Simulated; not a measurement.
# Decaying states in the gap of ZnCdSe2

Wanted: the complex bands of ZnCdSe2 across its gap.

Main program and level: unnamed code; PBE DFT, plane waves, PAW files, in the first sound run; inputs show where later runs differ.

## Step 1: Set-up

It takes space group R3m (No. 160, trigonal). Conventional cell: a = 4.225 Å, b = 4.225 Å, c = 20.751 Å, α = 90.00°, β = 90.00°, γ = 120.00°. Zn has 4 Se at 2.47 to 2.55 Å nearest. Cd has 4 Se at 2.64 to 2.69 Å nearest. Se has 3 Zn at 2.55 Å and 1 Cd at 2.69 Å nearest. Nearest to Se lie 1 Zn at 2.47 Å and 3 Cd at 2.64 Å. Farther neighbours and most contacts between anions are not listed.

## Step 2: The bulk crystal and its band edges

The energy window and the wavevectors of the next steps follow from the band edges, so these are searched first, off the mesh as well.

input.yaml

```yaml
crystal:
  lattice:
    - [2.1124767937, 1.2196390455, 6.9168359716]
    - [-2.1124767937, 1.2196390455, 6.9168359716]
    - [0.0, -2.439278091, 6.9168359716]
  atoms:
    - { symbol: Zn, position: [0.500196, 0.500196, 0.500196] }
    - { symbol: Cd, position: [0.999172, 0.999172, 0.999172] }
    - { symbol: Se, position: [0.869654, 0.869654, 0.869654] }
    - { symbol: Se, position: [0.380978, 0.380978, 0.380978] }
kpoints:
  mp_grid: { grid: [6, 6, 6] }
  band_path: { path: [VBM, CBM], npoints: 30 }
scf:
  occupations: { method: fixed }
hamiltonian:
  xc: pbe
output:
  eigenvalues: true
```

The run is started by

```bash
dft run input.yaml --threads 2 --pin off --max-ram 4096MiB --backend cpu --events-out ev --progress --plain --runs-dir out
```

Numbers of over 12 decimals in the logs are rounded to 6 here.

Log:

```text
basis.fft_grid_basis auto: the FFT boxes are laid along the combinations [[1, 0, -1], [0, 1, -1], [0, 0, 1]] of the cell's own vectors, 4.225, 4.225 and 7.334 Å long. The dense box has 30×30×50 points. Along the cell's own vectors, as sized, it would have 50×50×50, 2.78 times as many. Of the 6 symmetry operations that the crystal satisfies within crystal.symmetry.tolerance (time reversal apart; of a slab, those that  [...]
Engine: dft, x86_64-unknown-linux-gnu
Pseudopotentials: kind: paw
Pseudopotential: Zn, paw, valence charge 12, recommended cutoff 420 eV (normal), Zn.paw
Pseudopotential: Cd, paw, valence charge 20, recommended cutoff 420 eV (normal), Cd.paw
Pseudopotential: Se, paw, valence charge 16, recommended cutoff 420 eV (normal), Se.paw
Functional definition: PBE
  parameter kappa = 0.804
  parameter beta = 0.066725
  exchange = pbe_x(kappa = kappa, mu = beta*pi^2/3)
  correlation = pbe_c(beta = beta)
Crystal: 4 atoms, lattice volume = 106.926 Å³
Basis set: ecut = 420 eV, 2105 PW (Γ), FFT grids on a1−a3, a2−a3, a3
Bands: 39, of which v1, the nominal top of the filled ones, is band 32 counted from 1 (31 counted from 0)
Symmetry: 6 space group operations
Space group: R3m (ITA 160), of the structure as read, at distance tolerance 4.7e-5 Å
k-points: 32 of 216 (time reversal used)
Non-local potential: Zn, projectors of the file, l = 0: 2, l = 1: 2, l = 2: 3, l = 3: 1
Non-local potential: Cd, projectors of the file, l = 0: 3, l = 1: 2, l = 2: 2, l = 3: 1
Non-local potential: Se, projectors of the file, l = 0: 2, l = 1: 2, l = 2: 3, l = 3: 1
PAW form: soft (Blöchl's): semilocal exchange-correlation on the pseudo side does not see the compensation charge
PAW one-centre angular grid: Zn, 590 points (default); XC on 64 Gauss nodes
PAW one-centre angular grid: Cd, 590 points (default); XC on 64 Gauss nodes
PAW one-centre angular grid: Se, 590 points (default); XC on 64 Gauss nodes
Initial density: superposition of atomic densities (neutral atoms: chi_scale 0, normalization atom), corrected by the library's trained network
Initial wavefunctions: pseudopotential atomic-orbital guess
Functional: x = pbe(κ = 0.804, μ = 0.219515), c = pbe(β = 0.066725)
SCF iter   1: F=—  HF=-22514.228310 eV  |F-HF|=—  |Δ(HF+E_count)|=         —  Δρ=8.83e-4  dr2=1.60e-3  ethr=1.77e-3  ⟨swp⟩=5.0  Hψ=3961  notcnv=0  defer=159
preconditioner: auto → Resta (q_TF=auto, 2.505 Å⁻¹)  ε∞=4.6  [insulator: Δε(μ)=0.611 eV  Ē_g=11.413 eV  n_scr=28 (ndim 8)  ℏωp=21.5 eV  f_vac=0.177  ε∞_Penn≈4.6]
SCF iter   2: F=—  HF=-22514.229129 eV  |F-HF|=—  |Δ(HF+E_count)|=   8.20e-4  Δρ=5.17e-4  dr2=4.79e-4  ethr=2.50e-6  ⟨swp⟩=2.0  Hψ=2214  notcnv=0  defer=160
SCF iter   3: F=—  HF=-22514.229232 eV  |F-HF|=—  |Δ(HF+E_count)|=   1.03e-4  Δρ=3.17e-4  dr2=7.31e-5  ethr=7.48e-7  ⟨swp⟩=2.0  Hψ=1825  notcnv=0  defer=160
SCF iter   4: F=—  HF=-22514.229241 eV  |F-HF|=—  |Δ(HF+E_count)|=   9.17e-6  Δρ=1.27e-4  dr2=2.05e-5  ethr=1.14e-7  ⟨swp⟩=2.0  Hψ=1550  notcnv=0  defer=82
SCF iter   5: F=—  HF=-22514.229254 eV  |F-HF|=—  |Δ(HF+E_count)|=   1.21e-5  Δρ=6.49e-5  dr2=6.67e-6  ethr=3.21e-8  ⟨swp⟩=2.0  Hψ=1510  notcnv=0  defer=116
SCF iter   6: F=—  HF=-22514.229263 eV  |F-HF|=—  |Δ(HF+E_count)|=   9.91e-6  Δρ=2.97e-5  dr2=1.04e-6  ethr=1.04e-8  ⟨swp⟩=2.0  Hψ=1756  notcnv=0  defer=151
SCF iter   7: F=-22514.229265 eV  HF=-22514.229265 eV  |F-HF|=1.06e-7  |Δ(HF+E_count)|=   1.31e-6  Δρ=9.17e-6  dr2=9.80e-8  ethr=1.56e-10  ⟨swp⟩=6.7  Hψ=5467  notcnv=0
SCF 1 converged in 7 iterations: F = -22514.229265 eV  dr2 = 9.80e-8
  greatest PAW one-centre occupation: 1.000 electrons in one spin orbital (limit 2), on the Cd atom at site 1 (counted from 0), in its partial waves of l = 0
NSCF: frozen V_eff on 32 k-points
NSCF: frozen V_eff on 32 k-points
[...]
SCF converged after 7 iterations
Free energy (F): -22514.229265 eV
Harris-Foulkes:  -22514.229265 eV  (|F-HF|=1.06e-7)
Internal energy: -22514.229265 eV  (E = F + TS)
E sigma→0 (E₀):  -22514.229265 eV
Fermi energy:    6.544278 eV
--- Per-component energies (eV) ---
  E_band       = -1306.877816
  E_kinetic    = 871.725645
  E_local      = -11000.278392  (includes V_loc(G=0)·N_el)
  E_nonlocal   = -542.964346
  E_hartree    = 5167.303421
  E_xc         = -521.214362
  E_vxc        = -468.428040  (∫ρ·V_xc dr)
  E_paw        = -9735.225054  (= ΣΔE_a)
  E_vpaw       = -501.553369  (= ΣTr[D̂ρ^β])
  E_aug_tail   = -0.001529  (compensation charges beyond the density's cutoff)
  E_ewald      = -6753.574648
  E_smearing   = -0.000000  (= −TS)
  E_closure    = 0.000000  (closes the sum)
  Σ components = -22514.229265   (vs F -22514.229265, Δ=0.00e0)
--- Band table (eV; the first three rows and the last of 32) ---
  k-point 0: bands = [... 28 lower, 5.6876, 6.4255, 6.5443, 6.5443, 7.1682, 8.9258, 12.2746, 12.2746, ... 3 higher]
  k-point 1: bands = [... 28 lower, 5.0970, 5.4736, 6.2023, 6.2216, 8.6058, 9.8844, 11.7482, 12.2976, ... 3 higher]
  k-point 2: bands = [... 28 lower, 3.8936, 5.1098, 5.4299, 5.6541, 9.7176, 10.3817, 11.3788, 12.3507, ... 3 higher]
  k-point 31: bands = [... 28 lower, 5.8767, 5.8767, 6.2937, 6.2937, 8.5145, 9.2279, 11.8791, 12.5792, ... 3 higher]
```

Wall time 50 s (2 threads of AMD EPYC 7R43, shared host); peak memory 0.45 GiB; 58 s of CPU time.

Numbers from this step:

```yaml
free_energy: -22514.2293 eV
fermi_energy: 6.544 eV
gap_on_the_k_mesh: 0.6240 eV
gap_on_path: 0.6240 eV, by band count; negative where bands overlap
direct_gap_on_path: 0.6240 eV
edge_places_on_path: 0, 0 1/A along the path
```

Levels at VBM (eV): -7.82, -7.82, -7.62, -7.52, -7.52, -6.33, -6.33, -6.14, -6.10, -6.10, -4.56, -0.86, -0.86, -0.12, 0.00, 0.00, 0.62, 2.38, 5.73, 5.73, 5.75, 6.50, 6.50.

The searched edges give 0.624 eV, as on the mesh.

## Step 3: Decaying states in the gap, plane (001)

This step: PBE DFT, plane waves, PAW files; complex bands by layer matching along the plane's normal.

The same crystal is laid in a cell whose first two vectors span the (001) plane (indices of the standard conventional cell, whose axes can be ordered otherwise than in the bulk input). At fixed energy and wavevector in the plane the solver finds all kz, real and complex. A few wavevectors are listed, (0, 0) and (0.5, 0) in units of the plane's reciprocal vectors; the slowest state needn't be among them.

input.yaml

```yaml
crystal:
  lattice:
    - [4.2249535874, 0.0, 0.0]
    - [2.1124767937, 3.6589171365, 0.0]
    - [0.0, 2.439278091, 6.9168359716]
  atoms:
    - { symbol: Zn, position: [0.499804, 0.000392, 0.499412] }
    - { symbol: Cd, position: [0.000828, 0.998344, 0.002484] }
    - { symbol: Se, position: [0.130346, 0.739308, 0.391038] }
    - { symbol: Se, position: [0.619022, 0.761956, 0.857066] }
kpoints:
  mp_grid: { grid: [7, 7, 7] }
scf:
  occupations: { method: fixed }
hamiltonian:
  xc: pbe
output:
  eigenvalues: true
  transmission:
    leads: [[0, 0]]
    kpoints: [[0.0, 0.0], [0.5, 0.0]]
    e_range: [-1.0, 1.62]
    de: 0.05
```

Log:

```text
[...]
Crystal: 4 atoms, lattice volume = 106.926 Å³
Basis set: ecut = 420 eV, 2105 PW (Γ)
Bands: 39, of which v1, the nominal top of the filled ones, is band 32 counted from 1 (31 counted from 0)
Symmetry: 6 space group operations
[...]
k-points: 44 of 343 (time reversal used)
[...]
SCF iter   1: F=—  HF=-22514.231506 eV  |F-HF|=—  |Δ(HF+E_count)|=         —  Δρ=9.17e-4  dr2=1.75e-3  ethr=1.77e-3  ⟨swp⟩=5.0  Hψ=5435  notcnv=0  defer=219
[...]
SCF iter   8: F=-22514.232438 eV  HF=-22514.232438 eV  |F-HF|=3.58e-9  |Δ(HF+E_count)|=   1.48e-7  Δρ=2.73e-6  dr2=9.92e-9  ethr=1.56e-10  ⟨swp⟩=8.3  Hψ=6093  notcnv=0
SCF 1 converged in 8 iterations: F = -22514.232438 eV  dr2 = 9.92e-9
[...]
transmission: 9 of 18 steps passed
transmission: 18 of 18 steps passed
SCF converged after 8 iterations
Free energy (F): -22514.232438 eV
[...]
Internal energy: -22514.232438 eV  (E = F + TS)
E sigma→0 (E₀):  -22514.232438 eV
Fermi energy:    6.542848 eV
[...]
--- Band table (eV; the first three rows and the last of 44) ---
  k-point 0: bands = [... 28 lower, 5.6863, 6.4245, 6.5428, 6.5428, 7.1676, 8.9254, 12.2742, 12.2742, ... 3 higher]
  k-point 1: bands = [... 28 lower, 5.7131, 5.8539, 6.5042, 6.5042, 7.6564, 8.9565, 12.1762, 12.3311, ... 3 higher]
  k-point 2: bands = [... 28 lower, 5.7842, 5.7842, 6.4069, 6.4069, 8.2116, 9.0599, 11.9765, 12.4600, ... 3 higher]
  k-point 43: bands = [... 28 lower, 4.0345, 4.3899, 5.0696, 5.2128, 10.1309, 10.4466, 11.6679, 12.1837, ... 3 higher]
--- Transmission ---
  basis      : 139 plane waves across, 9 finite elements along
  points     : 2, as listed
  energies   : 53 from -1.000000 to 1.600000 eV about the Fermi level, 0.050000 eV apart; the leads are filled to 0.312360 eV, and channels, transmission and decay are at 0.300000 eV
  crystal 0  : Se2Zn1Cd1, at the sites [0, 0], period 6.9168 Å: whole cells are its period
    offset         : up to 0.0000 Å between an atom of the period and one for which it stands
    channels       : 0.000000e0 a spin
    conductance    : none, the energies end too early or step too widely for 300 K: set another output.transmission.e_range or a lower de, or, where they end at an eighth of basis.ecutwfc, a higher one
    slowest decay  : 0.0574 /Å at (0.0000, 0.0000)
```

Wall time 47 s (2 threads); peak memory 0.55 GiB.

This step gave:

- free energy: -22514.2324 eV
- Fermi energy: 6.543 eV
- gap on the k-mesh: 0.6247 eV
- level to which the leads are filled: 0.3124 eV from the Fermi level
- decay constant at the filling level, zone centre: 0.05735 Å⁻¹
- decay constant at the filling level, slowest listed point: 0.0574 Å⁻¹

K parallel (0, 0); values up to 1.5 1/Å, a degenerate pair printed once or twice; energies at which all values exceed this have no row. Table of Im kz of the slowest decaying states by energy, zero at the highest filled level on the SCF mesh:

| energy (eV) | decay 1 (Å⁻¹) | decay 2 (Å⁻¹) | decay 3 (Å⁻¹) | decay 4 (Å⁻¹) |
| --- | --- | --- | --- | --- |
| -1.00 | 0.282 | 1.46 | 1.47 | - |
| -0.90 | 0.160 | 1.39 | 1.43 | 1.45 |
| -0.80 | 1.34 | 1.35 | 1.43 | - |
| -0.70 | 1.30 | 1.32 | 1.41 | - |
| -0.60 | 0.121 | 1.27 | 1.30 | 1.40 |
| -0.50 | 0.155 | 1.24 | 1.28 | 1.38 |
| -0.40 | 0.149 | 1.22 | 1.26 | 1.37 |
| -0.25 | 1.19 | 1.23 | 1.35 | - |
| -0.15 | 1.18 | 1.21 | 1.33 | - |
| -0.05 | 0.0329 | 1.17 | 1.19 | 1.32 |
| 0.00 | 0.00531 | 0.0417 | 1.16 | 1.18 |
| 0.05 | 0.0478 | 0.141 | 1.16 | 1.17 |
| 0.15 | 0.0551 | 0.235 | 1.15 | 1.15 |
| 0.25 | 0.0576 | 0.293 | 1.13 | 1.14 |
| 0.35 | 0.0560 | 0.335 | 1.10 | 1.14 |
| 0.45 | 0.0495 | 0.369 | 1.08 | 1.13 |
| 0.55 | 0.0353 | 0.397 | 1.05 | 1.13 |
| 0.65 | 0.420 | 1.03 | 1.13 | 1.24 |
| 0.75 | 0.439 | 1.00 | 1.13 | 1.22 |
| 0.85 | 0.456 | 0.972 | 1.13 | 1.21 |
| 1.00 | 0.478 | 0.925 | 1.14 | 1.20 |
| 1.10 | 0.490 | 0.892 | 1.14 | 1.19 |
| 1.20 | 0.500 | 0.858 | 1.15 | 1.17 |
| 1.30 | 0.509 | 0.823 | 1.16 | 1.16 |
| 1.40 | 0.517 | 0.785 | 1.15 | 1.16 |
| 1.50 | 0.524 | 0.747 | 1.14 | 1.17 |
| 1.60 | 0.530 | 0.706 | 1.13 | 1.18 |

K parallel (0, 0). The Re kz of states that move upwards by energy, zero at the highest filled level on the SCF mesh:

| energy (eV) | channel 1 (Å⁻¹) | channel 2 (Å⁻¹) | channel 3 (Å⁻¹) |
| --- | --- | --- | --- |
| -1.00 | -0.178 | - | - |
| -0.90 | -0.163 | - | - |
| -0.75 | -0.139 | 0.273 | 0.273 |
| -0.65 | -0.123 | - | - |
| -0.50 | -0.0987 | - | - |
| -0.40 | -0.0811 | - | - |
| -0.25 | -0.443 | -0.443 | -0.0515 |
| -0.15 | -0.276 | -0.276 | -0.0238 |
| 0.00 | - | - | - |
| 0.10 | - | - | - |
| 0.25 | - | - | - |
| 0.35 | - | - | - |
| 0.50 | - | - | - |
| 0.60 | - | - | - |
| 0.75 | 0.0530 | - | - |
| 0.85 | 0.0758 | - | - |
| 1.00 | 0.107 | - | - |
| 1.10 | 0.127 | - | - |
| 1.25 | 0.158 | - | - |
| 1.35 | 0.179 | - | - |
| 1.50 | 0.214 | - | - |
| 1.60 | 0.240 | - | - |

K parallel (0.5, 0); values up to 1.5 1/Å, a degenerate pair printed once or twice; energies at which all values exceed this have no row. Table of Im kz of the slowest decaying states by energy, zero at the highest filled level on the SCF mesh:

| energy (eV) | decay 1 (Å⁻¹) | decay 2 (Å⁻¹) | decay 3 (Å⁻¹) | decay 4 (Å⁻¹) |
| --- | --- | --- | --- | --- |
| -1.00 | 0.288 | 1.24 | 1.40 | - |
| -0.90 | 0.297 | 1.21 | 1.41 | - |
| -0.80 | 0.00672 | 0.305 | 1.19 | 1.42 |
| -0.70 | 0.0695 | 0.0811 | 0.311 | 1.17 |
| -0.60 | 0.112 | 0.170 | 0.316 | 1.15 |
| -0.50 | 0.134 | 0.225 | 0.321 | 1.12 |
| -0.40 | 0.150 | 0.266 | 0.325 | 1.11 |
| -0.25 | 0.170 | 0.312 | 0.330 | 1.08 |
| -0.15 | 0.180 | 0.332 | 0.337 | 1.06 |
| -0.05 | 0.188 | 0.334 | 0.358 | 1.04 |
| 0.00 | 0.192 | 0.334 | 0.367 | 1.03 |
| 0.05 | 0.195 | 0.335 | 0.376 | 1.02 |
| 0.15 | 0.201 | 0.336 | 0.393 | 1.00 |
| 0.25 | 0.205 | 0.336 | 0.407 | 0.985 |
| 0.35 | 0.208 | 0.336 | 0.420 | 0.967 |
| 0.45 | 0.211 | 0.335 | 0.431 | 0.949 |
| 0.55 | 0.212 | 0.334 | 0.441 | 0.931 |
| 0.65 | 0.213 | 0.332 | 0.451 | 0.914 |
| 0.75 | 0.212 | 0.330 | 0.459 | 0.896 |
| 0.85 | 0.211 | 0.328 | 0.466 | 0.878 |
| 1.00 | 0.208 | 0.323 | 0.476 | 0.850 |
| 1.10 | 0.205 | 0.320 | 0.481 | 0.832 |
| 1.20 | 0.201 | 0.316 | 0.486 | 0.813 |
| 1.30 | 0.196 | 0.311 | 0.490 | 0.794 |
| 1.40 | 0.190 | 0.306 | 0.494 | 0.775 |
| 1.50 | 0.182 | 0.301 | 0.497 | 0.755 |
| 1.60 | 0.174 | 0.295 | 0.500 | 0.735 |

At the listed wavevectors the last open channel is at -0.05 eV and the next at +0.65 eV on the grid. At +0.30 eV, the grid energy nearest the filling level (the middle of the gap on the SCF mesh), the slowest state at the listed wavevectors decays with κ = 0.0574 Å⁻¹, its amplitude falling by e over 17 Å. Through 1 nm of this crystal that state's transmission falls by exp(−2 × 0.0574 Å⁻¹ × 10 Å) = 0.32.

## Step 4: Decay over the two-dimensional zone, plane (001)

The listed points could miss the slowest state, so one energy near mid-gap is solved on a mesh of 12×12.

Edit input.yaml of step 3 so:

```diff
@@ -18,6 +18,2 @@
   eigenvalues: true
-  transmission:
-    leads: [[0, 0]]
-    kpoints: [[0.0, 0.0], [0.5, 0.0]]
-    e_range: [-1.0, 1.62]
-    de: 0.05
+  transmission: { leads: [[0, 0]], kmesh: [12, 12], e_range: [0.31, 0.32], de: 0.05 }
```

Log:

```text
[...]
Crystal: 4 atoms, lattice volume = 106.926 Å³
Basis set: ecut = 420 eV, 2105 PW (Γ)
Bands: 39, of which v1, the nominal top of the filled ones, is band 32 counted from 1 (31 counted from 0)
Symmetry: 6 space group operations
[...]
k-points: 44 of 343 (time reversal used)
[...]
SCF iter   1: F=—  HF=-22514.231506 eV  |F-HF|=—  |Δ(HF+E_count)|=         —  Δρ=9.17e-4  dr2=1.75e-3  ethr=1.77e-3  ⟨swp⟩=5.0  Hψ=5435  notcnv=0  defer=219
[...]
SCF iter   8: F=-22514.232438 eV  HF=-22514.232438 eV  |F-HF|=3.58e-9  |Δ(HF+E_count)|=   1.48e-7  Δρ=2.73e-6  dr2=9.92e-9  ethr=1.56e-10  ⟨swp⟩=8.3  Hψ=6093  notcnv=0
SCF 1 converged in 8 iterations: F = -22514.232438 eV  dr2 = 9.92e-9
[...]
transmission: 36 of 171 steps passed
transmission: 72 of 171 steps passed
[...]
transmission: 171 of 171 steps passed
SCF converged after 8 iterations
Free energy (F): -22514.232438 eV
[...]
Internal energy: -22514.232438 eV  (E = F + TS)
E sigma→0 (E₀):  -22514.232438 eV
Fermi energy:    6.542848 eV
[...]
--- Band table (eV; the first three rows and the last of 44) ---
  k-point 0: bands = [... 28 lower, 5.6863, 6.4245, 6.5428, 6.5428, 7.1676, 8.9254, 12.2742, 12.2742, ... 3 higher]
  k-point 1: bands = [... 28 lower, 5.7131, 5.8539, 6.5042, 6.5042, 7.6564, 8.9565, 12.1762, 12.3311, ... 3 higher]
  k-point 2: bands = [... 28 lower, 5.7842, 5.7842, 6.4069, 6.4069, 8.2116, 9.0599, 11.9765, 12.4600, ... 3 higher]
  k-point 43: bands = [... 28 lower, 4.0345, 4.3899, 5.0696, 5.2128, 10.1309, 10.4466, 11.6679, 12.1837, ... 3 higher]
--- Transmission ---
  basis      : 139 plane waves across, 9 finite elements along
  points     : 19, standing for a mesh of 12 x 12
  energies   : 1 from 0.310000 to 0.310000 eV about the Fermi level; the leads are filled to 0.312360 eV, and channels, transmission and decay are at 0.310000 eV
  crystal 0  : Se2Zn1Cd1, at the sites [0, 0], period 6.9168 Å: whole cells are its period
[...]
channels       : 0.000000e0 a spin
    conductance    : none, crystal 0 has no channel at the energies, or these end too early or step too widely for 300 K: set another output.transmission.e_range or a lower de, or, where they end at an eighth of basis.ecutwfc, a higher one
    slowest decay  : 0.0572 /Å at (0.0000, 0.0000)
```

Wall time 42 s (2 threads); peak memory 0.58 GiB.

Numbers from this step:

```
least decay constant on the mesh : 0.0572 Å⁻¹
```

Slowest decay constant (1/Å; 0 where a channel is open) over k1 and k2. At 0.3100 eV from the Fermi level.

Values, 12 rows by 12 columns:
```
0.273 0.323 0.319 0.319 0.323 0.273 0.207 0.252 0.274 0.274 0.252 0.207
0.301 0.319 0.328 0.319 0.301 0.252 0.203 0.229 0.239 0.229 0.203 0.252
0.302 0.319 0.319 0.302 0.274 0.229 0.192 0.199 0.199 0.192 0.229 0.274
0.301 0.323 0.301 0.274 0.239 0.199 0.168 0.163 0.168 0.199 0.239 0.274
0.273 0.273 0.252 0.229 0.199 0.163 0.127 0.127 0.163 0.199 0.229 0.252
0.207 0.207 0.203 0.192 0.168 0.127 0.057 0.127 0.168 0.192 0.203 0.207
0.273 0.252 0.229 0.199 0.163 0.127 0.127 0.163 0.199 0.229 0.252 0.273
0.301 0.274 0.239 0.199 0.168 0.163 0.168 0.199 0.239 0.274 0.301 0.323
0.302 0.274 0.229 0.192 0.199 0.199 0.192 0.229 0.274 0.302 0.319 0.319
0.301 0.252 0.203 0.229 0.239 0.229 0.203 0.252 0.301 0.319 0.328 0.319
0.273 0.207 0.252 0.274 0.274 0.252 0.207 0.273 0.323 0.319 0.319 0.323
0.207 0.273 0.301 0.302 0.301 0.273 0.207 0.273 0.301 0.302 0.301 0.273
```
Columns: k1 (b1) from -0.5 to 0.417; rows upwards: k2 (b2) from -0.5 to 0.417.

The least value on the mesh is 0.0572 Å⁻¹ at +0.31 eV. At that energy the listed points give about 0.0571 Å⁻¹ by interpolation, so the mesh holds no clearly slower state.

(Continued in part 2 of 3.)

[Logs are printed without paths, hosts, clocks, repeated set-up lines and the standing remarks that a program may print on its own settings, such as how far it seeks lower states.]

[Hosts, paths, dates, database ids (printed as entryN), source tags and the programs' standing remarks are cut or masked in the printed files.]
